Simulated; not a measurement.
# TiS2: optical spectrum from first principles

Aim: the dielectric function of TiS2, and the optical constants that follow from it.

Program: an electronic-structure code. Level of theory: DFT, PBE, plane-wave PAW, default files, scalar-relativistic, independent-particle optical response without local fields. Results are calculated unless marked as measured.

**1. The starting structure**

Symmetry: P3m1, No. 156, trigonal system. Conventional cell: a = 3.426 Å, b = 3.426 Å, c = 18.052 Å, α = 90.00°, β = 90.00°, γ = 120.00°. Ti has 6 S at 2.42 to 2.43 Å nearest. Nearest to Ti lie 6 S at 2.42 Å. S has 3 Ti at 2.42 Å nearest. Nearest to S lie 3 Ti at 2.42 Å. Nearest to S lie 3 Ti at 2.43 Å. Farther neighbours and most contacts between anions are not listed.

**2. Ground state and bands**

The self-consistent density comes first; it also tells whether there is a gap, which decides the occupations and the need for a Drude term.

This step: DFT, PBE, plane-wave PAW, default files, scalar-relativistic, ground state.

The input, input.yaml:

```yaml
crystal:
  lattice:
    - [3.4257416928, 0.0, 0.0]
    - [-1.7128708464, 2.9667793328, 0.0]
    - [0.0, 0.0, 18.051764491]
  atoms:
    - { symbol: Ti, position: [0.3333333333, 0.6666666667, 0.16314089] }
    - { symbol: Ti, position: [0.3333333333, 0.6666666667, 0.83708163] }
    - { symbol: Ti, position: [0.3333333333, 0.6666666667, 0.49978761] }
    - { symbol: S, position: [0.0, 0.0, 0.42209439] }
    - { symbol: S, position: [0.0, 0.0, 0.08559468] }
    - { symbol: S, position: [0.0, 0.0, 0.75928381] }
    - { symbol: S, position: [0.6666666667, 0.3333333333, 0.24087946] }
    - { symbol: S, position: [0.6666666667, 0.3333333333, 0.91468248] }
    - { symbol: S, position: [0.6666666667, 0.3333333333, 0.57745504] }
kpoints:
  mp_grid: { grid: [8, 8, 2] }
  band_path:
    path:
      - [[0.0, 0.0, 0.0], [0.5, 0.0, 0.0], [0.33333333, 0.33333333, 0.0], [0.0, 0.0, 0.0], [0.0, 0.0, 0.5], [0.5, 0.0, 0.5], [0.33333333, 0.33333333, 0.5], [0.0, 0.0, 0.5]]
      - [[0.5, 0.0, 0.5], [0.5, 0.0, 0.0]]
      - [[0.33333333, 0.33333333, 0.0], [0.33333333, 0.33333333, 0.5]]
    npoints: 6
scf:
  occupations: { method: fermi_dirac, width: 0.05 }
  n_extra_bands: 13
hamiltonian:
  xc: pbe
  pseudopotentials: { kind: paw }
output:
  forces: true
  stress: true
  populations: true
  write_bands: true
```

On the command line:

```
$ dft run input.yaml --threads 4 --pin off --max-ram 8192MiB --backend cpu --events-out ev --progress --plain --runs-dir out
```

Numbers of over 12 decimals in the logs are rounded to 6 here.

The program printed:

```text
scf.n_extra_bands = 13 over 36 filled bands (N_el = 72.0): the run solves 49 bands
Engine: dft, x86_64-unknown-linux-gnu
Pseudopotentials: kind: paw
Pseudopotential: Ti, paw, valence charge 12, recommended cutoff 420 eV (normal), Ti.paw
Pseudopotential: S, paw, valence charge 6, recommended cutoff 420 eV (normal), S.paw
Functional definition: PBE
  parameter kappa = 0.804
  parameter beta = 0.066725
  exchange = pbe_x(kappa = kappa, mu = beta*pi^2/3)
  correlation = pbe_c(beta = beta)
Crystal: 9 atoms, lattice volume = 183.468 Å³
Basis set: ecut = 420 eV, 3577 PW (Γ), exchange–correlation on 48×48×250 points (8 copies of the dense FFT grid, shifted against one another)
Bands: 49, of which v1, the nominal top of the filled ones, is band 36 counted from 1 (35 counted from 0)
Symmetry: 6 space group operations
Space group: P3m1 (ITA 156), of the structure as read, at distance tolerance 5.7e-5 Å
k-points: 20 of 128 (time reversal used)
Non-local potential: Ti, projectors of the file, l = 0: 3, l = 1: 2, l = 2: 3, l = 3: 1
Non-local potential: S, projectors of the file, l = 0: 2, l = 1: 2, l = 2: 2
PAW form: soft (Blöchl's): semilocal exchange-correlation on the pseudo side does not see the compensation charge
PAW one-centre angular grid: Ti, 590 points (default); XC on 64 Gauss nodes
PAW one-centre angular grid: S, 110 points (default); XC on 64 Gauss nodes
Initial density: superposition of atomic densities (neutral atoms: chi_scale 0, normalization atom), corrected by the library's trained network
Initial wavefunctions: pseudopotential atomic-orbital guess
Functional: x = pbe(κ = 0.804, μ = 0.219515), c = pbe(β = 0.066725)
SCF iter   1: F=—  HF=-12923.065836 eV  |F-HF|=—  |Δ(HF+E_count)|=         —  Δρ=3.72e-3  dr2=4.86e-2  ethr=1.77e-3  ⟨swp⟩=7.3  Hψ=4037  notcnv=0  defer=4
preconditioner: auto → LDOS  [metal: Δε(μ)=0.049 eV  Ē_g=7.104 eV  σ=0.050 eV  W_gap=0.24  n_scr=42 (ndim 8)  ℏωp=19.0 eV  f_vac=0.028  D(μ)=1.34/eV (n_scr^D=6)  β→1.0]
SCF iter   2: F=—  HF=-12923.097055 eV  |F-HF|=—  |Δ(HF+E_count)|=   3.12e-2  Δρ=9.48e-3  dr2=3.35e-1  ethr=6.76e-5  ⟨swp⟩=2.9  Hψ=2166  notcnv=0  defer=65
SCF iter   3: F=—  HF=-12923.061114 eV  |F-HF|=—  |Δ(HF+E_count)|=   3.59e-2  Δρ=7.53e-4  dr2=2.73e-3  ethr=6.76e-5  ⟨swp⟩=2.6  Hψ=1518  notcnv=0  defer=65
SCF iter   4: F=—  HF=-12923.060833 eV  |F-HF|=—  |Δ(HF+E_count)|=   2.81e-4  Δρ=2.40e-4  dr2=2.59e-4  ethr=3.80e-6  ⟨swp⟩=2.0  Hψ=1282  notcnv=0  defer=65
SCF iter   5: F=—  HF=-12923.060782 eV  |F-HF|=—  |Δ(HF+E_count)|=   5.11e-5  Δρ=5.72e-5  dr2=1.15e-5  ethr=3.59e-7  ⟨swp⟩=2.0  Hψ=1318  notcnv=0  defer=65
SCF iter   6: F=—  HF=-12923.060531 eV  |F-HF|=—  |Δ(HF+E_count)|=   2.50e-4  Δρ=3.87e-5  dr2=5.93e-6  ethr=1.60e-8  ⟨swp⟩=2.0  Hψ=1371  notcnv=0  defer=65
SCF iter   7: F=-12923.060531 eV  HF=-12923.060531 eV  |F-HF|=5.91e-8  |Δ(HF+E_count)|=   7.32e-7  Δρ=6.38e-6  dr2=8.70e-8  ethr=1.39e-10  ⟨swp⟩=8.3  Hψ=4215  notcnv=0
SCF 1 converged in 7 iterations: F = -12923.060531 eV  dr2 = 8.70e-8
  greatest PAW one-centre occupation: 0.999 electrons in one spin orbital (limit 2), on the Ti atom at site 2 (counted from 0), in its partial waves of l = 0
NSCF: frozen V_eff on 57 k-points
SCF converged after 7 iterations
Free energy (F): -12923.060531 eV
Harris-Foulkes:  -12923.060531 eV  (|F-HF|=5.91e-8)
Internal energy: -12923.046625 eV  (E = F + TS)
E sigma→0 (E₀):  -12923.053578 eV
Entropy (-TS):   -0.013906 eV (-1.545 meV/atom)
Fermi energy:    6.962004 eV
--- Per-component energies (eV) ---
  E_band       = -705.334126
  E_kinetic    = 1455.259091
  E_local      = -5278.805517  (includes V_loc(G=0)·N_el)
  E_nonlocal   = 187.856017
  E_hartree    = 2179.283324
  E_xc         = -877.044758
  E_vxc        = -892.928014  (∫ρ·V_xc dr)
  E_paw        = -6740.240272  (= ΣΔE_a)
  E_vpaw       = -535.266809  (= ΣTr[D̂ρ^β])
  E_aug_tail   = 0.000387  (compensation charges beyond the density's cutoff)
  E_ewald      = -3849.354897
  E_smearing   = -0.013906  (= −TS)
  E_closure    = 0.000000  (closes the sum)
  Σ components = -12923.060531   (vs F -12923.060531, Δ=0.00e0)
--- Forces (eV/Å), atoms counted from 1 ---
  atom   1  Ti     0.00000000    -0.00000000     0.02585691
  atom   2  Ti    -0.00000000     0.00000000    -0.02616922
  atom   3  Ti    -0.00000000     0.00000000    -0.00313798
  atom   4  S      0.00000000    -0.00000000    -0.13470683
  atom   5  S      0.00000000    -0.00000000    -0.12887765
  atom   6  S      0.00000000    -0.00000000    -0.12449037
  atom   7  S     -0.00000000     0.00000000     0.13561336
  atom   8  S     -0.00000000     0.00000000     0.11666402
  atom   9  S     -0.00000000     0.00000000     0.13924967
  max |Σ_I F_I| component: 1.91e-6 eV/Å
--- Stress (GPa, compression-positive) ---
        0.129960      -0.000000       0.000000
        0.000000       0.129960      -0.000000
        0.000000      -0.000000       1.581656
  P = ⅓ Tr σ = 0.6139 GPa (6.139 kbar)
--- Band table (eV; the first three rows and the last of 20) ---
  k-point 0: bands = [... 32 lower, 6.9096, 6.9096, 6.9632, 6.9632, 7.3934, 7.3934, 7.3942, 7.3942, ... 9 higher]
  k-point 1: bands = [... 32 lower, 6.9389, 6.9389, 6.9469, 6.9469, 7.3917, 7.3917, 7.3968, 7.3968, ... 9 higher]
  k-point 2: bands = [... 32 lower, 6.2420, 6.3040, 6.3144, 6.6581, 7.5638, 7.5736, 7.5899, 7.9852, ... 9 higher]
  k-point 19: bands = [... 32 lower, 4.6445, 4.7105, 4.7166, 4.9012, 7.9132, 7.9767, 7.9826, 8.4870, ... 9 higher]
--- Löwdin populations: 9 sites ---
  site symbol       q [e]
     0     Ti     11.2091
     1     Ti     11.2088
     2     Ti     11.2078
     3      S      6.3199
     4      S      6.3195
     5      S      6.3202
     6      S      6.3201
     7      S      6.3197
     8      S      6.3198
  spilling = 0.006320 (of n_electrons = 72.000000)
```

Run time: 23 s. Hardware: 4 threads of Intel Xeon Platinum 8488C (Sapphire Rapids), shared host; peak memory 0.85 GiB; 31 s of CPU time.

Numbers from this step:

* free energy: -12923.0605 eV
* Fermi energy: 6.962 eV
* electrons: 72
* symmetry operations: 6
* pressure: 0.6139 GPa
* volume: 183.5 Å³
* gap on the path: 0 eV

There are states at the Fermi level within the smearing, so the occupations stay smeared and the carriers get a Drude term. The cell is left with a pressure of 0.6 GPa and forces up to 0.14 eV/Å, as it stands unrelaxed at this level.

Electronic bands along the path, in eV, zero at the Fermi level; # counts the bands kept:

| point | #21 | #22 | #23 | #24 | #25 | #26 | #27 | #28 |
| --- | --- | --- | --- | --- | --- | --- | --- | --- |
| Γ | -0.05 | -0.05 | 0.00 | 0.00 | 0.43 | 0.43 | 0.43 | 0.43 |
| halfway | -1.26 | -1.21 | -0.91 | -0.77 | 0.36 | 0.44 | 0.46 | 1.43 |
| M | -1.64 | -1.54 | -1.43 | -1.41 | 0.07 | 0.08 | 0.21 | 1.45 |
| halfway | -2.29 | -2.21 | -1.88 | -1.85 | 0.68 | 0.69 | 0.84 | 1.52 |
| K | -2.33 | -2.33 | -2.31 | -2.31 | 1.07 | 1.07 | 1.08 | 1.54 |
| halfway | -2.01 | -1.12 | -1.11 | -0.89 | 0.72 | 0.81 | 0.82 | 1.26 |
| Γ | -0.05 | -0.05 | 0.00 | 0.00 | 0.43 | 0.43 | 0.43 | 0.43 |
| halfway | -0.04 | -0.04 | 0.00 | 0.00 | 0.43 | 0.43 | 0.43 | 0.43 |
| A | -0.02 | -0.02 | -0.01 | -0.01 | 0.43 | 0.43 | 0.43 | 0.43 |
| halfway | -1.24 | -1.21 | -1.04 | -0.67 | 0.35 | 0.41 | 0.48 | 1.43 |
| L | -1.51 | -1.49 | -1.47 | -1.38 | 0.01 | 0.17 | 0.18 | 1.45 |
| halfway | -2.24 | -2.11 | -2.08 | -1.75 | 0.63 | 0.78 | 0.80 | 1.52 |
| H | -2.44 | -2.44 | -2.26 | -2.26 | 1.07 | 1.07 | 1.08 | 1.50 |
| halfway | -2.01 | -1.22 | -0.96 | -0.95 | 0.75 | 0.75 | 0.86 | 1.21 |
| A | -0.02 | -0.02 | -0.01 | -0.01 | 0.43 | 0.43 | 0.43 | 0.43 |
| jump to L | -1.51 | -1.49 | -1.47 | -1.38 | 0.01 | 0.17 | 0.18 | 1.45 |
| halfway | -1.53 | -1.52 | -1.46 | -1.39 | 0.03 | 0.13 | 0.20 | 1.45 |
| M | -1.64 | -1.54 | -1.43 | -1.41 | 0.07 | 0.08 | 0.21 | 1.45 |
| jump to K | -2.33 | -2.33 | -2.31 | -2.31 | 1.07 | 1.07 | 1.08 | 1.54 |
| halfway | -2.39 | -2.39 | -2.27 | -2.27 | 1.07 | 1.07 | 1.08 | 1.51 |
| H | -2.44 | -2.44 | -2.26 | -2.26 | 1.07 | 1.07 | 1.08 | 1.50 |

**3. Spectrum**

The spectrum is a sum over vertical transitions between filled and empty bands at the fixed density, so many empty bands are needed.

This step: DFT, PBE, plane-wave PAW, default files, scalar-relativistic, independent-particle optical response without local fields.

input.yaml, the sections that differ from step 2:

```yaml
kpoints:
  mp_grid: { grid: [8, 8, 2] }
scf:
  occupations: { method: fermi_dirac, width: 0.05 }
output:
  optics:
    e_range: [0, 14]
    de: 0.05
    sigma: 0.1
    drude_damping: 0.05
    nscf_kmesh: { grid: [9, 9, 2] }
    bands: { spectra_wanted_up_to: 14 }
# crystal, hamiltonian: as in step 2
```

The program printed:

```text
[...]
Crystal: 9 atoms, lattice volume = 183.468 Å³
Basis set: ecut = 420 eV, 3577 PW (Γ)
Bands: 45, of which v1, the nominal top of the filled ones, is band 36 counted from 1 (35 counted from 0)
Symmetry: 6 space group operations
[...]
k-points: 20 of 128 (time reversal used)
[...]
SCF iter   1: F=—  HF=-12923.065638 eV  |F-HF|=—  |Δ(HF+E_count)|=         —  Δρ=3.70e-3  dr2=4.80e-2  ethr=1.77e-3  ⟨swp⟩=5.8  Hψ=3420  notcnv=0
[...]
SCF iter  11: F=-12923.060571 eV  HF=-12923.060571 eV  |F-HF|=7.28e-12  |Δ(HF+E_count)|=  1.46e-11  Δρ=3.26e-8  dr2=2.56e-12  ethr=1.00e-12  ⟨swp⟩=3.8  Hψ=1831  notcnv=0
SCF 1 converged in 11 iterations: F = -12923.060571 eV  dr2 = 2.56e-12
[...]
NSCF: frozen V_eff on 24 k-points
output.optics: what the bands over the 97 summed would add to eps1, eps2 and the energy-loss function is held between a lower and an upper bound (7 Lanczos steps). eps1, eps2 and their loss function (loss_summed_bands) are given on every row as the summed bands alone make them. Along an axis, on a row where the two bounds hold the loss function to about 1 % of the greater of itself and 0.5 % of |1/eps|, its cell (loss_completed) is given, with the completed eps1 and eps2 that it is formed of (a cell that is left empty reads nan in the table and null in the record). The two bounds hold it so along every axis on all 280 rows up to 14.000 eV. [rest of the remark cut]
SCF converged after 11 iterations
Free energy (F): -12923.060571 eV
[...]
Internal energy: -12923.046668 eV  (E = F + TS)
E sigma→0 (E₀):  -12923.053619 eV
Entropy (-TS):   -0.013903 eV (-1.545 meV/atom)
Fermi energy:    6.962021 eV
[...]
--- Band table (eV; the first three rows and the last of 20) ---
  k-point 0: bands = [... 32 lower, 6.9096, 6.9096, 6.9632, 6.9632, 7.3934, 7.3934, 7.3943, 7.3943, ... 5 higher]
  k-point 1: bands = [... 32 lower, 6.9389, 6.9389, 6.9469, 6.9469, 7.3918, 7.3918, 7.3969, 7.3969, ... 5 higher]
  k-point 2: bands = [... 32 lower, 6.2420, 6.3040, 6.3144, 6.6581, 7.5638, 7.5737, 7.5900, 7.9852, ... 5 higher]
  k-point 19: bands = [... 32 lower, 4.6445, 4.7105, 4.7166, 4.9012, 7.9133, 7.9768, 7.9827, 8.4871, ... 5 higher]
```

The job ended after 9 min (4 threads; peak memory 2.3 GiB).

Read-outs, printed or worked out from the files:

```
main peak of the optical conductivity above 1 eV, first axis : 1.749 eV
centre of weight of the strongest loss peak in the window    : 7.154 eV
Drude plasma energy, first axis                              : 0.9153 eV
bands summed                                                 : 97
spectra valid up to                                          : 18.77 eV
program's estimate of the k-sum error in Im epsilon          : 0.07 %
electrons in the f-sum                                       : 51.25
```

The Im ε has structure finer than the step of the table below, so its rows give means over 0.5 eV, whole bins alone (the curve runs from 0.3 to 14 eV). Peaks (eV: height): E ∥ x or y 1.70: 33.4, 4.15: 12.3; E ∥ z 1.55: 10.1, 4.15: 12.7, 4.95: 10.6, 9.80: 5.96, 11.05: 6.15.

Table of Im ε by photon energy; means over each step:

| photon energy (eV) | E ∥ x or y | E ∥ z |
| --- | --- | --- |
| 1.0 | 13.1 | 3.83 |
| 1.5 | 24.4 | 8.51 |
| 2.0 | 17.7 | 5.78 |
| 2.5 | 5.24 | 3.07 |
| 3.0 | 7.18 | 2.62 |
| 3.5 | 9.92 | 5.05 |
| 4.0 | 11.9 | 10.6 |
| 4.5 | 10.6 | 9.02 |
| 5.0 | 8.52 | 9.73 |
| 5.5 | 5.46 | 5.85 |
| 6.0 | 4.17 | 4.93 |
| 6.5 | 2.64 | 3.92 |
| 7.0 | 1.34 | 3.55 |
| 7.5 | 1.61 | 3.22 |
| 8.0 | 2.00 | 3.17 |
| 8.5 | 2.45 | 3.56 |
| 9.0 | 3.52 | 5.07 |
| 9.5 | 4.29 | 5.01 |
| 10.0 | 4.83 | 5.06 |
| 10.5 | 3.88 | 3.08 |
| 11.0 | 4.36 | 5.20 |
| 11.5 | 3.72 | 4.13 |
| 12.0 | 3.08 | 3.54 |
| 12.5 | 3.03 | 3.23 |
| 13.0 | 2.50 | 2.79 |
| 13.5 | 2.35 | 2.51 |

Table of Re ε by photon energy:

| photon energy (eV) | E ∥ x or y | E ∥ z |
| --- | --- | --- |
| 0.5 | 28.4 | 11.4 |
| 1.0 | 19.6 | 14.6 |
| 1.5 | 23.4 | 10.5 |
| 2.0 | -7.90 | 4.93 |
| 2.5 | 1.35 | 5.56 |
| 3.0 | 6.24 | 8.05 |
| 3.5 | 7.01 | 10.4 |
| 4.0 | 3.26 | 9.17 |
| 4.5 | -0.437 | 3.55 |
| 5.0 | -2.95 | 1.34 |
| 5.5 | -2.72 | -1.28 |
| 6.0 | -2.61 | 0.465 |
| 6.5 | -1.64 | 0.889 |
| 7.0 | -0.557 | 0.465 |
| 7.5 | 1.42 | 2.04 |
| 8.0 | 1.62 | 2.01 |
| 8.5 | 2.44 | 2.60 |
| 9.0 | 2.50 | 2.67 |
| 9.5 | 1.91 | 1.60 |
| 10.0 | 0.638 | -0.771 |
| 10.5 | 0.0741 | 0.0466 |
| 11.0 | -0.136 | 0.803 |
| 11.5 | -0.899 | -1.40 |
| 12.0 | -1.01 | -0.904 |
| 12.5 | -1.37 | -1.53 |
| 13.0 | -1.34 | -1.65 |
| 13.5 | -1.43 | -1.90 |
| 14.0 | -1.54 | -1.87 |

The loss function −Im 1/ε at q → 0 has structure finer than the step of the table below, so its rows give means over 0.5 eV, whole bins alone (the curve runs from 0.3 to 14 eV). Peaks (eV: height): E ∥ x or y 2.50: 0.186, 7.15: 0.888, 13.25: 0.342; E ∥ z 2.05: 0.101, 6.35: 0.260, 7.15: 0.306, 7.80: 0.270, 9.35: 0.212, 10.55: 0.344, 13.25: 0.293.

Loss function −Im 1/ε at q → 0 against energy loss; means over each step:

| energy loss (eV) | E ∥ x or y | E ∥ z |
| --- | --- | --- |
| 1.0 | 0.0231 | 0.0183 |
| 1.5 | 0.0232 | 0.0505 |
| 2.0 | 0.0604 | 0.0963 |
| 2.5 | 0.153 | 0.0735 |
| 3.0 | 0.0760 | 0.0370 |
| 3.5 | 0.0702 | 0.0368 |
| 4.0 | 0.0791 | 0.0572 |
| 4.5 | 0.0939 | 0.0962 |
| 5.0 | 0.106 | 0.0981 |
| 5.5 | 0.152 | 0.173 |
| 6.0 | 0.175 | 0.203 |
| 6.5 | 0.275 | 0.244 |
| 7.0 | 0.644 | 0.274 |
| 7.5 | 0.445 | 0.251 |
| 8.0 | 0.322 | 0.237 |
| 8.5 | 0.223 | 0.192 |
| 9.0 | 0.196 | 0.161 |
| 9.5 | 0.196 | 0.188 |
| 10.0 | 0.202 | 0.196 |
| 10.5 | 0.257 | 0.310 |
| 11.0 | 0.227 | 0.179 |
| 11.5 | 0.252 | 0.223 |
| 12.0 | 0.296 | 0.261 |
| 12.5 | 0.285 | 0.260 |
| 13.0 | 0.318 | 0.274 |
| 13.5 | 0.312 | 0.256 |

Values under 1 per cm are given as 1. Table of absorption coefficient by photon energy:

| photon energy (eV) | E ∥ x or y (1/cm) | E ∥ z (1/cm) |
| --- | --- | --- |
| 0.500 | 42152 | 227 |
| 1.000 | 1.4e5 | 67074 |
| 1.500 | 3.6e5 | 2.2e5 |
| 2.000 | 7.1e5 | 2.3e5 |
| 2.500 | 3.5e5 | 1.6e5 |
| 3.000 | 4.4e5 | 1.4e5 |
| 3.500 | 5.6e5 | 2.5e5 |
| 4.000 | 8.4e5 | 6.1e5 |
| 4.500 | 1.1e6 | 7.7e5 |
| 5.000 | 1.2e6 | 1.1e6 |
| 5.500 | 1.2e6 | 1.0e6 |
| 6.000 | 1.2e6 | 9.1e5 |
| 6.500 | 1.0e6 | 8.0e5 |
| 7.000 | 7.0e5 | 8.8e5 |
| 7.500 | 4.4e5 | 6.9e5 |
| 8.000 | 5.4e5 | 7.2e5 |
| 8.500 | 5.7e5 | 7.7e5 |
| 9.000 | 8.6e5 | 1.1e6 |
| 9.500 | 1.1e6 | 1.3e6 |
| 10.000 | 1.5e6 | 1.8e6 |
| 10.500 | 1.4e6 | 1.3e6 |
| 11.000 | 1.7e6 | 1.8e6 |
| 11.500 | 1.8e6 | 2.0e6 |
| 12.000 | 1.8e6 | 1.9e6 |
| 12.500 | 2.0e6 | 2.0e6 |
| 13.000 | 1.9e6 | 2.1e6 |
| 13.500 | 2.0e6 | 2.2e6 |
| 14.000 | 1.9e6 | 2.1e6 |

The reflectivity at normal incidence has structure finer than the step of the table below, so its rows give means over 0.25 eV, whole bins alone (the curve runs from 0.3 to 14 eV). Peaks (eV: height): E ∥ x or y 1.900: 63.6, 5.200: 49.6, 6.150: 50.8; E ∥ z 1.500: 37.3, 4.200: 40.9, 5.200: 41.6, 7.650: 20.5, 9.200: 29.4, 10.050: 35.3, 11.450: 37.6.

Reflectivity at normal incidence against photon energy; means over each step:

| photon energy (eV) | E ∥ x or y (%) | E ∥ z (%) |
| --- | --- | --- |
| 0.50 | 47.0 | 29.5 |
| 0.75 | 46.1 | 32.6 |
| 1.00 | 45.0 | 35.5 |
| 1.25 | 46.4 | 34.6 |
| 1.50 | 53.2 | 36.7 |
| 1.75 | 60.1 | 32.0 |
| 2.00 | 60.7 | 26.1 |
| 2.25 | 45.4 | 22.1 |
| 2.50 | 27.0 | 20.2 |
| 2.75 | 24.1 | 21.4 |
| 3.00 | 31.9 | 24.3 |
| 3.25 | 32.4 | 27.3 |
| 3.50 | 35.7 | 30.6 |
| 3.75 | 39.9 | 34.9 |
| 4.00 | 40.8 | 37.4 |
| 4.25 | 43.4 | 39.2 |
| 4.50 | 44.0 | 34.2 |
| 4.75 | 45.0 | 35.0 |
| 5.00 | 48.2 | 40.2 |
| 5.25 | 48.3 | 41.3 |
| 5.50 | 45.5 | 36.4 |
| 5.75 | 43.1 | 28.9 |
| 6.00 | 46.7 | 29.3 |
| 6.25 | 45.3 | 27.6 |
| 6.50 | 40.1 | 22.6 |
| 6.75 | 41.9 | 24.4 |
| 7.00 | 29.4 | 22.8 |
| 7.25 | 11.1 | 17.6 |
| 7.50 | 8.18 | 16.9 |
| 7.75 | 11.5 | 18.9 |
| 8.00 | 10.3 | 16.2 |
| 8.25 | 11.2 | 17.8 |
| 8.50 | 12.4 | 17.5 |
| 8.75 | 16.0 | 20.9 |
| 9.00 | 18.0 | 24.6 |
| 9.25 | 20.4 | 27.9 |
| 9.50 | 22.2 | 25.0 |
| 9.75 | 24.8 | 30.5 |
| 10.00 | 28.1 | 34.8 |
| 10.25 | 29.4 | 32.3 |
| 10.50 | 26.5 | 23.5 |
| 10.75 | 25.3 | 18.8 |
| 11.00 | 29.9 | 30.9 |
| 11.25 | 33.2 | 36.6 |
| 11.50 | 33.6 | 37.2 |
| 11.75 | 34.2 | 34.9 |
| 12.00 | 33.4 | 33.5 |
| 12.25 | 31.3 | 35.7 |
| 12.50 | 36.4 | 38.3 |
| 12.75 | 36.7 | 37.7 |
| 13.00 | 37.3 | 40.3 |
| 13.25 | 36.5 | 39.5 |
| 13.50 | 39.2 | 44.2 |
| 13.75 | 44.8 | 51.4 |

From ε follow the optical constants at some laser and lamp lines:

| wavelength (nm) | n xy | k xy | R (%) xy | 1/α xy | n z | k z | R (%) z | 1/α z |
| --- | --- | --- | --- | --- | --- | --- | --- | --- |
| 1550 | 4.70 | 1.397 | 45.4 | 88 nm | 3.74 | 0.048 | 33.5 | 2.6 µm |
| 800 | 5.31 | 2.736 | 55.1 | 23 nm | 3.36 | 1.501 | 36.8 | 42 nm |
| 633 | 2.37 | 3.769 | 62.9 | 13 nm | 2.52 | 1.180 | 26.9 | 43 nm |
| 532 | 1.66 | 1.944 | 38.8 | 22 nm | 2.40 | 0.782 | 21.2 | 54 nm |
| 450 | 2.54 | 0.856 | 23.4 | 42 nm | 2.64 | 0.441 | 21.4 | 81 nm |
| 248 | 1.76 | 2.461 | 48.5 | 8.0 nm | 2.43 | 2.135 | 40.4 | 9.2 nm |
| 193 | 0.98 | 1.539 | 37.6 | 10.0 nm | 1.50 | 1.249 | 23.2 | 12 nm |

A polished face would reflect 38 % of daylight and look orange (CIE x = 0.379, y = 0.369 under D65).

**4. Outcome**

```yaml
gap_on_the_path: 0 eV
main_peak_of_the_optical_conductivity_above_1_ev_first_axis: 1.75 eV
drude_plasma_energy_first_axis: 0.915 eV
centre_of_weight_of_the_strongest_loss_peak_in_the_window_first_axis: 7.15 eV
```

**Reading.** At this level (PBE, independent particles) TiS2 is a semimetal or has a tiny gap, with few carriers whose number hangs on mesh and smearing, and a Drude plasma energy of 0.9 eV along x, 0.9 eV along y and 0.2 eV along z; it reflects 46 % at 550 nm for E ∥ x. Along x the bare Drude plasma energy is 0.9 eV; Re ε first rises through zero at 0.19 eV, far lower, because interband transitions screen the carriers. Im ε is 8.2 there, so the loss peak at that energy is weak. The strongest loss structure up to 14 eV has its centre of weight at 7.2 eV; a free-electron gas of the 51.2 electrons in the f-sum would put its plasmon at 19.6 eV. A polished face would reflect 38 % of daylight and look orange (CIE x = 0.379, y = 0.369 under D65). In the base run ε includes the program's bounded estimate of what the bands above those summed add. The carriers' damping of 0.05 eV is typed, not computed; at 0.8 eV the carriers give 1 % of Im ε along the first axis; the rest comes from the sum over bands, which at low energy also holds close bands and the noise of the mesh. The run has no spin polarisation; magnetic order or correlation, untested here, could change the spectrum. Bands touch or overlap by little at this level, so the carriers are few and their weight hangs on smearing, mesh and functional. The Fermi-Dirac width of 0.05 eV acts as an electron temperature of 580 K in the carriers' term.

[Logs are printed without paths, hosts, clocks, repeated set-up lines and the standing remarks that a program may print on its own settings, such as how far it seeks lower states.]

[Hosts, paths, dates, database ids (printed as entryN), source tags and the programs' standing remarks are cut or masked in the printed files.]
